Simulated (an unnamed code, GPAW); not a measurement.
# TiSe2 (model structure) sheet: optical absorption

Aim: how much light one layer of TiSe2 (model structure) absorbs, and at which energies. The cell was made here by substitution or stacking, whether or not such a phase is known. The cell is first relaxed with the unnamed code.

Method: DFT, PBE, plane-wave PAW (GPAW data sets), scalar-relativistic, RPA, optical limit, in GPAW 26.7.0.

## (1) Set-up

The cell holds 3 atoms: 2 Se and 1 Ti. Cell: a = 3.676 Å, b = 3.676 Å, c = 29.815 Å, α = 90.0°, β = 90.0°, γ = 120.0°. All S replaced by Se in a single layer of TiS2. Vacuum lies along c. The height across the vacuum is the one that the program set for its solve, not the one typed.

## (2) Relaxation

The structure was built or cut out here, so it is relaxed before any spectrum is computed.

This step: DFT, PBE, plane-wave PAW, default files, scalar-relativistic, relaxation (unnamed code).

input.yaml reads:

```yaml
crystal:
  lattice:
    - [3.6757282489, 2.9e-09, 0.0]
    - [-1.8378641269, 3.1832740395, 0.0]
    - [0.0, 0.0, 18.80316428]
  atoms:
    - { symbol: Se, position: [0.6666666667, 0.3333333333, 0.57997908] }
    - { symbol: Se, position: [0.3333333333, 0.6666666667, 0.42002092] }
    - { symbol: Ti, position: [0.0, 0.0, 0.50009908] }
  periodic: [true, true, false]
kpoints:
  mp_grid: { grid: [7, 7, 1] }
scf:
  occupations: { method: fermi_dirac, width: 0.05 }
hamiltonian:
  xc: pbe
output:
  forces: true
  stress: true
relax:
  f_tol: 0.02
  max_steps: 50
  cell: {}
```

Run with:

```
> dft run input.yaml --threads 1 --pin off --max-ram 4096MiB --backend cpu --events-out ev --progress --plain --runs-dir out
```

Numbers of over 12 decimals in the logs are rounded to 6 here.

The log of the run:

```text
Warning: crystal.periodic: the lattice vector that does not repeat stood 0.000° off the slab's normal, 18.803 Å along it as the deck builds it. The run solves the slab on a vector along the normal, 29.815 Å long, with every atom where it was (on the deck's vector they left 15.80 Å outside them, and the widest stretch free of ions among them is 1.51 Å). A fractional position that the run reports is one of the run's ce [...]
crystal.periodic: the lattice vector that does not repeat stood 0.000° off the slab's normal, 18.803 Å along it as the deck builds it. The run solves the slab on a vector along the normal, 29.815 Å long, with every atom where it was (on the deck's vector they left 15.80 Å outside them, and the widest stretch free of ions among them is 1.51 Å). A fractional position that the run reports is one of the run's cell, which [...]
Engine: dft, aarch64-unknown-linux-gnu
Pseudopotentials: kind: paw
Pseudopotential: Se, paw, valence charge 16, recommended cutoff 420 eV (normal), Se.paw
Pseudopotential: Ti, paw, valence charge 12, recommended cutoff 420 eV (normal), Ti.paw
Functional definition: PBE
  parameter kappa = 0.804
  parameter beta = 0.066725
  exchange = pbe_x(kappa = kappa, mu = beta*pi^2/3)
  correlation = pbe_c(beta = beta)
Crystal: 3 atoms, lattice volume = 348.866 Å³
Basis set: ecut = 420 eV, 6831 PW (Γ), exchange–correlation on 50×50×400 points (8 copies of the dense FFT grid, shifted against one another)
Bands: 27, of which v1, the nominal top of the filled ones, is band 22 counted from 1 (21 counted from 0)
Symmetry: 6 space group operations
Space group: P3m1 (ITA 156), of the structure as read, at distance tolerance 7.0e-5 Å
k-points: 8 of 49 (time reversal used)
Non-local potential: Se, projectors of the file, l = 0: 2, l = 1: 2, l = 2: 3, l = 3: 1
Non-local potential: Ti, projectors of the file, l = 0: 3, l = 1: 2, l = 2: 3, l = 3: 1
PAW form: soft (Blöchl's): semilocal exchange-correlation on the pseudo side does not see the compensation charge
PAW one-centre angular grid: Se, 590 points (default); XC on 64 Gauss nodes
PAW one-centre angular grid: Ti, 590 points (default); XC on 64 Gauss nodes
Initial density: superposition of atomic densities (neutral atoms: chi_scale 0, normalization atom), corrected by the library's trained network
Initial wavefunctions: pseudopotential atomic-orbital guess
Functional: x = pbe(κ = 0.804, μ = 0.219515), c = pbe(β = 0.066725)
SCF iter   1: F=—  HF=-13441.115297 eV  |F-HF|=—  |Δ(HF+E_count)|=         —  Δρ=9.69e-4  dr2=3.75e-3  ethr=1.77e-3  ⟨swp⟩=11.1  Hψ=1215  notcnv=0
preconditioner: auto → LDOS  [insulator: Δε(μ)=0.696 eV  Ē_g=6.718 eV  σ=0.050 eV  W_gap=0.73  n_scr=18 (ndim 8)  ℏωp=8.0 eV  f_vac=0.775  D(μ)=1.25/eV (n_scr^D=6)  ε∞_Penn≈2.4  β→1.0]
SCF iter   2: F=—  HF=-13441.112029 eV  |F-HF|=—  |Δ(HF+E_count)|=   3.27e-3  Δρ=4.50e-4  dr2=6.58e-4  ethr=8.53e-6  ⟨swp⟩=3.5  Hψ=606  notcnv=0
SCF iter   3: F=—  HF=-13441.112036 eV  |F-HF|=—  |Δ(HF+E_count)|=   7.68e-6  Δρ=2.68e-4  dr2=3.73e-4  ethr=1.50e-6  ⟨swp⟩=3.0  Hψ=468  notcnv=0
SCF iter   4: F=—  HF=-13441.111997 eV  |F-HF|=—  |Δ(HF+E_count)|=   3.91e-5  Δρ=8.20e-5  dr2=2.81e-5  ethr=8.47e-7  ⟨swp⟩=2.0  Hψ=275  notcnv=0
SCF iter   5: F=—  HF=-13441.111986 eV  |F-HF|=—  |Δ(HF+E_count)|=   1.07e-5  Δρ=2.15e-5  dr2=2.28e-6  ethr=6.39e-8  ⟨swp⟩=2.8  Hψ=389  notcnv=0
SCF iter   6: F=—  HF=-13441.111986 eV  |F-HF|=—  |Δ(HF+E_count)|=   4.00e-7  Δρ=4.49e-6  dr2=1.05e-7  ethr=5.18e-9  ⟨swp⟩=3.2  Hψ=413  notcnv=0
SCF iter   7: F=-13441.111986 eV  HF=-13441.111986 eV  |F-HF|=5.53e-8  |Δ(HF+E_count)|=   2.01e-7  Δρ=1.49e-6  dr2=1.47e-8  ethr=2.27e-10  ⟨swp⟩=6.1  Hψ=848  notcnv=0
SCF 1 converged in 7 iterations: F = -13441.111986 eV  dr2 = 1.47e-8
  greatest PAW one-centre occupation: 1.000 electrons in one spin orbital (limit 2), on the Se atom at site 0 (counted from 0), in its partial waves of l = 2
relax step   1: F+E_penalty+E_count = -13441.11198633 eV  Δ(F+E_penalty+E_count) = +0.000e0 eV  max|allowed force component| = 9.591e-2 eV/Å  Δτ_max = 0.0000 Å  P = -2.904 N/m  Ω = 348.866 Å³  fix = [c, alpha, beta]  reactions: c -0.000 N/m  (7 SCF iters, dr2 threshold 1.00e-7 eV, accepted)
Crystal: 3 atoms, lattice volume = 327.527 Å³
Basis set: ecut = 420 eV, 6285 PW (Γ), exchange–correlation on 50×50×400 points (8 copies of the dense FFT grid, shifted against one another)
Initial density: handed on by an earlier stage of this run
Initial wavefunctions: those handed on with the density
iter 1 solved again at ethr=8.64e-5 eV; its pass at ethr=3.10e-3 eV (dr2=3.80e-2 eV) is discarded
SCF iter   1: F=—  HF=-13441.194164 eV  |F-HF|=—  |Δ(HF+E_count)|=         —  Δρ=1.94e-3  dr2=3.95e-2  ethr=8.64e-5  ⟨swp⟩=3.0  Hψ=1438  notcnv=0
preconditioner: auto → LDOS  [insulator: Δε(μ)=0.423 eV  Ē_g=6.890 eV  σ=0.050 eV  W_gap=0.68  n_scr=18 (ndim 8)  ℏωp=8.2 eV  f_vac=0.770  D(μ)=1.12/eV (n_scr^D=6)  ε∞_Penn≈2.4  β→1.0]
SCF iter   2: F=—  HF=-13441.197661 eV  |F-HF|=—  |Δ(HF+E_count)|=   3.50e-3  Δρ=2.27e-3  dr2=6.65e-2  ethr=8.64e-5  ⟨swp⟩=3.0  Hψ=394  notcnv=0
SCF iter   3: F=—  HF=-13441.188990 eV  |F-HF|=—  |Δ(HF+E_count)|=   8.67e-3  Δρ=3.30e-4  dr2=5.81e-4  ethr=8.64e-5  ⟨swp⟩=2.5  Hψ=314  notcnv=0
SCF iter   4: F=—  HF=-13441.188708 eV  |F-HF|=—  |Δ(HF+E_count)|=   2.82e-4  Δρ=1.16e-4  dr2=1.13e-4  ethr=1.32e-6  ⟨swp⟩=3.8  Hψ=421  notcnv=0
SCF iter   5: F=—  HF=-13441.188743 eV  |F-HF|=—  |Δ(HF+E_count)|=   3.55e-5  Δρ=3.00e-5  dr2=1.09e-5  ethr=2.56e-7  ⟨swp⟩=2.0  Hψ=290  notcnv=0
SCF iter   6: F=—  HF=-13441.188743 eV  |F-HF|=—  |Δ(HF+E_count)|=   3.29e-8  Δρ=8.11e-6  dr2=5.26e-7  ethr=2.47e-8  ⟨swp⟩=3.1  Hψ=335  notcnv=0
SCF iter   7: F=-13441.188743 eV  HF=-13441.188743 eV  |F-HF|=4.01e-9  |Δ(HF+E_count)|=   1.34e-7  Δρ=2.91e-6  dr2=7.29e-8  ethr=6.82e-10  ⟨swp⟩=6.6  Hψ=876  notcnv=0
SCF 2 converged in 7 iterations: F = -13441.188743 eV  dr2 = 7.29e-8
  greatest PAW one-centre occupation: 1.000 electrons in one spin orbital (limit 2), on the Se atom at site 1 (counted from 0), in its partial waves of l = 2
relax step   2: F+E_penalty+E_count = -13441.18874349 eV  Δ(F+E_penalty+E_count) = -7.676e-2 eV  max|allowed force component| = 1.292e-1 eV/Å  Δτ_max = 0.0499 Å  P = -0.824 N/m  Ω = 327.527 Å³  energy of the carried Pulay correction = +2.973e-4 eV  fix = [c, alpha, beta]  reactions: c -0.000 N/m  (7 SCF iters, dr2 threshold 3.00e-7 eV, accepted)
Crystal: 3 atoms, lattice volume = 321.688 Å³
Basis set: ecut = 420 eV, 6225 PW (Γ), exchange–correlation on 50×50×400 points (8 copies of the dense FFT grid, shifted against one another)
iter 1 solved again at ethr=8.97e-5 eV; its pass at ethr=3.10e-3 eV (dr2=3.95e-2 eV) is discarded
SCF iter   1: F=—  HF=-13441.182875 eV  |F-HF|=—  |Δ(HF+E_count)|=         —  Δρ=2.11e-3  dr2=4.40e-2  ethr=8.97e-5  ⟨swp⟩=2.0  Hψ=1298  notcnv=0
preconditioner: auto → LDOS  [insulator: Δε(μ)=0.463 eV  Ē_g=7.063 eV  σ=0.050 eV  W_gap=0.68  n_scr=18 (ndim 8)  ℏωp=8.3 eV  f_vac=0.773  D(μ)=1.12/eV (n_scr^D=6)  ε∞_Penn≈2.4  β→1.0]
SCF iter   2: F=—  HF=-13441.185922 eV  |F-HF|=—  |Δ(HF+E_count)|=   3.05e-3  Δρ=2.86e-3  dr2=7.13e-2  ethr=8.97e-5  ⟨swp⟩=2.5  Hψ=330  notcnv=0
SCF iter   3: F=—  HF=-13441.178138 eV  |F-HF|=—  |Δ(HF+E_count)|=   7.78e-3  Δρ=5.92e-4  dr2=2.43e-3  ethr=8.97e-5  ⟨swp⟩=3.0  Hψ=323  notcnv=0
SCF iter   4: F=—  HF=-13441.177660 eV  |F-HF|=—  |Δ(HF+E_count)|=   4.78e-4  Δρ=1.52e-4  dr2=3.28e-4  ethr=5.52e-6  ⟨swp⟩=2.1  Hψ=296  notcnv=0
SCF iter   5: F=—  HF=-13441.177576 eV  |F-HF|=—  |Δ(HF+E_count)|=   8.36e-5  Δρ=5.96e-5  dr2=5.13e-5  ethr=7.46e-7  ⟨swp⟩=3.0  Hψ=348  notcnv=0
SCF iter   6: F=—  HF=-13441.177580 eV  |F-HF|=—  |Δ(HF+E_count)|=   4.32e-6  Δρ=1.94e-5  dr2=5.34e-6  ethr=1.17e-7  ⟨swp⟩=3.0  Hψ=376  notcnv=0
SCF iter   7: F=-13441.177580 eV  HF=-13441.177580 eV  |F-HF|=1.86e-7  |Δ(HF+E_count)|=   4.22e-7  Δρ=4.12e-6  dr2=2.67e-7  ethr=6.82e-10  ⟨swp⟩=5.6  Hψ=1104  notcnv=0
SCF 3 converged in 7 iterations: F = -13441.177580 eV  dr2 = 2.67e-7
relax step   3: F+E_penalty+E_count = -13441.17757966 eV  Δ(F+E_penalty+E_count) = +1.116e-2 eV  max|allowed force component| = 4.163e-1 eV/Å  Δτ_max = 0.0376 Å  P = +1.041 N/m  Ω = 321.688 Å³  energy of the carried Pulay correction = +3.820e-4 eV  fix = [c, alpha, beta]  (7 SCF iters, dr2 threshold 3.00e-7 eV, rejected (line search))
[...]
relax step   4: F+E_penalty+E_count = -13441.19278018 eV  Δ(F+E_penalty+E_count) = -4.037e-3 eV  max|allowed force component| = 1.349e-2 eV/Å  Δτ_max = 0.0046 Å  P = -0.205 N/m  Ω = 324.434 Å³  energy of the carried Pulay correction = +3.420e-4 eV  fix = [c, alpha, beta]  reactions: c -0.000 N/m  (11 SCF iters, accepted)
[...]
relax step   5: F+E_penalty+E_count = -13441.19307298 eV  Δ(F+E_penalty+E_count) = -2.928e-4 eV  max|allowed force component| = 2.224e-3 eV/Å  Δτ_max = 0.0018 Å  P = -0.006 N/m  Ω = 323.080 Å³  energy of the carried Pulay correction = +3.617e-4 eV  fix = [c, alpha, beta]  reactions: c -0.000 N/m  (5 SCF iters, dr2 threshold 6.24e-8 eV, accepted)
Basis set: ecut = 420 eV, 6261 PW (Γ), exchange–correlation on 48×48×400 points (8 copies of the dense FFT grid, shifted against one another)
Initial wavefunctions: pseudopotential atomic-orbital guess (no wavefunctions were taken with the density)
iter 1 solved again at ethr=2.33e-6 eV; its pass at ethr=3.10e-3 eV (dr2=1.03e-3 eV) is discarded
SCF iter   1: F=—  HF=-13441.192577 eV  |F-HF|=—  |Δ(HF+E_count)|=         —  Δρ=2.95e-5  dr2=5.48e-7  ethr=2.33e-6  ⟨swp⟩=4.6  Hψ=1843  notcnv=0
eigensolver tolerance schedule: the retry pair's looser diagonalisation over-reported the residual by 1872.71 of it (diagonalisation noise at an unbounded share of the residual, at the tolerance the schedule requests for it); recorded, not acted on — ethr = c·dr2/N_el stays at c = 1.0e-1
preconditioner: auto → LDOS  [insulator: Δε(μ)=0.410 eV  Ē_g=7.002 eV  σ=0.050 eV  W_gap=0.67  n_scr=18 (ndim 8)  ℏωp=8.3 eV  f_vac=0.771  D(μ)=1.12/eV (n_scr^D=6)  ε∞_Penn≈2.4  β→1.0]
SCF iter   2: F=—  HF=-13441.192626 eV  |F-HF|=—  |Δ(HF+E_count)|=   4.98e-5  Δρ=1.84e-5  dr2=1.30e-6  ethr=1.25e-9  ⟨swp⟩=4.8  Hψ=568  notcnv=0
SCF iter   3: F=—  HF=-13441.192626 eV  |F-HF|=—  |Δ(HF+E_count)|=   3.69e-7  Δρ=4.79e-6  dr2=7.58e-8  ethr=1.25e-9  ⟨swp⟩=2.6  Hψ=414  notcnv=0
SCF iter   4: F=—  HF=-13441.192626 eV  |F-HF|=—  |Δ(HF+E_count)|=   6.72e-8  Δρ=1.55e-6  dr2=1.43e-8  ethr=1.72e-10  ⟨swp⟩=3.4  Hψ=413  notcnv=0
SCF iter   5: F=—  HF=-13441.192626 eV  |F-HF|=—  |Δ(HF+E_count)|=   5.07e-9  Δρ=2.98e-7  dr2=1.22e-10  ethr=3.25e-11  ⟨swp⟩=3.0  Hψ=432  notcnv=0
SCF iter   6: F=—  HF=-13441.192626 eV  |F-HF|=—  |Δ(HF+E_count)|=   2.30e-9  Δρ=9.31e-8  dr2=4.49e-11  ethr=1.00e-12  ⟨swp⟩=10.4  Hψ=1302  notcnv=0
SCF iter   7: F=-13441.192626 eV  HF=-13441.192626 eV  |F-HF|=2.98e-10  |Δ(HF+E_count)|=  5.64e-10  Δρ=2.77e-8  dr2=3.43e-12  ethr=1.00e-12  ⟨swp⟩=7.9  Hψ=1043  notcnv=0
SCF 6 converged in 7 iterations: F = -13441.192626 eV  dr2 = 3.43e-12
relax step   6: F+E_penalty+E_count = -13441.19262614 eV  Δ(F+E_penalty+E_count) = +4.468e-4 eV  max|allowed force component| = 2.065e-3 eV/Å  Δτ_max = 0.0000 Å  P = -0.003 N/m  Ω = 323.080 Å³  fix = [c, alpha, beta]  reactions: c -0.000 N/m  stress off target by 2.71e-3 N/m on what of the cell is left free  SCF on the basis re-selected at this cell (its energy is not comparable with the rows above)  (7 SCF iters)
basis re-selected at this cell: Δ(F+E_penalty+E_count) = +4.468e-4 eV, ΔP = +0.003 N/m vs the last step (what re-selecting the basis moved, of the pressure what is left beyond the Pulay correction that the steps carried, after the strain that the cell walked since its last selection, with what the two solves' SCF thresholds leave and, on support functions, any second-order correction that the steps lacked; it is no measure of the basis error at this ecutwfc). The dense FFT grid was sized anew with the basis: this SCF ran on 24×24×200 points, the steps before it on 25×25×200, so part of this shift can come from that change (see relax.cell in the input reference). [rest of the remark cut]
SCF converged after 7 iterations
Free energy (F): -13441.192626 eV
Harris-Foulkes:  -13441.192626 eV  (|F-HF|=2.98e-10)
Internal energy: -13441.184278 eV  (E = F + TS)
E sigma→0 (E₀):  -13441.188452 eV
Entropy (-TS):   -0.008348 eV (-2.783 meV/atom)
Fermi energy:    -5.366615 eV
--- Per-component energies (eV) ---
  E_band       = -1578.314898
  E_kinetic    = 508.360264
  E_local      = -100001.254270  (includes V_loc(G=0)·N_el)
  E_nonlocal   = -1185.241160
  E_hartree    = 49574.728985
  E_xc         = -306.444549
  E_vxc        = -318.969120  (∫ρ·V_xc dr)
  E_paw        = -4868.820477  (= ΣΔE_a)
  E_vpaw       = 269.332383  (= ΣTr[D̂ρ^β])
  E_aug_tail   = -0.001095  (compensation charges beyond the density's cutoff)
  E_ewald      = 42837.488023
  E_smearing   = -0.008348  (= −TS)
  E_closure    = 0.000000  (closes the sum)
  Σ components = -13441.192626   (vs F -13441.192626, Δ=0.00e0)
--- Forces (eV/Å), atoms counted from 1 ---
  atom   1  Se     0.00000000     0.00000000    -0.00206467
  atom   2  Se     0.00000000    -0.00000000     0.00196315
  atom   3  Ti    -0.00000000    -0.00000000     0.00010165
  max |Σ_I F_I| component: 1.26e-7 eV/Å
--- 2D stress c σ (N/m, compression-positive) ---
       -0.002710       0.000000      -0.000000
        0.000000      -0.002710      -0.000000
       -0.000000      -0.000000      -0.000000
  P = ½ c Tr σ = -0.0027 N/m
--- Relaxed structure (5 steps of the walk, 4 accepted, 1 SCFs on fresh bases) ---
  F+E_penalty+E_count = -13441.19262614 eV   max|allowed force component| = 2.065e-3 eV/Å   (the final SCF, on the basis selected at the relaxed cell)
  cell:  # Å, volume = 323.0804 Å³
    - [3.537280, 2.7566147446863203e-9, 0]
    - [-1.768640, 3.063374, 0]
    - [0, 0, 29.815439]
  atoms:
    - { symbol: Se, position: [0.666667, 0.333333, 0.367344] }
    - { symbol: Se, position: [0.333333, 0.666667, 0.263350] }
    - { symbol: Ti, position: [0, 0, 0.315347] }
```

Run time: 41 s. Hardware: 1 thread of Arm Neoverse V1, shared host; peak memory 0.47 GiB.

With the open boundary the program solves in a cell lengthened to 29.8 Å along the normal; volumes below are of that cell.

Step by step:

```csv
step,energy less that of the first step (eV),largest force component (eV/Å),volume (Å³)
1,0.0000,0.0959,348.87
2,-0.0768,0.1292,327.53
3,-0.0656,0.4163,321.69
4,-0.0808,0.0135,324.43
5,-0.0811,0.0022,323.08
6*,-0.0806,0.0021,323.08
```

Relaxation steps marked * repeat the geometry before them on a plane-wave basis chosen anew for their cell, so energy and pressure can jump there. Relaxation step 3 was tried and not accepted.

Forces are held to the 6 operations that the run works with; a distortion that breaks them can't arise in this run.

```csv
cell as run,before,after,change
a (Å),3.676,3.537,-3.8 %
b (Å),3.676,3.537,-3.8 %
```

The atoms that moved most (Å, along periodic axes as changes of fractional coordinates times the final cell, across vacuum about the mean position):

```csv
atom,dx,dy,dz,length
Se1,0.000,0.000,0.047,0.047
Se2,0.000,0.000,-0.046,0.046
```

Final coordinates:

```cif
data_structure
_symmetry_space_group_name_H-M 'P 1'
_symmetry_Int_Tables_number 1
_cell_length_a 3.5373
_cell_length_b 3.5373
_cell_length_c 29.8154
_cell_angle_alpha 90.000
_cell_angle_beta 90.000
_cell_angle_gamma 120.000
_cell_volume 323.08
loop_
_atom_site_label
_atom_site_type_symbol
_atom_site_fract_x
_atom_site_fract_y
_atom_site_fract_z
_atom_site_occupancy
Se1 Se 0.66667 0.33333 0.36734 1
Se2 Se 0.33333 0.66667 0.26335 1
Ti3 Ti 0.00000 0.00000 0.31535 1
```

The relaxation ends with a largest force component of 0.0021 eV/Å.

[end of part 1 of 2]

[Machine, clock and banner lines and Python warnings are left out of the logs.]

[Logs are printed without paths, hosts, clocks, repeated set-up lines and the standing remarks that a program may print on its own settings, such as how far it seeks lower states.]

[Hosts, paths, dates, database ids (printed as entryN), source tags and the programs' standing remarks are cut or masked in the printed files.]
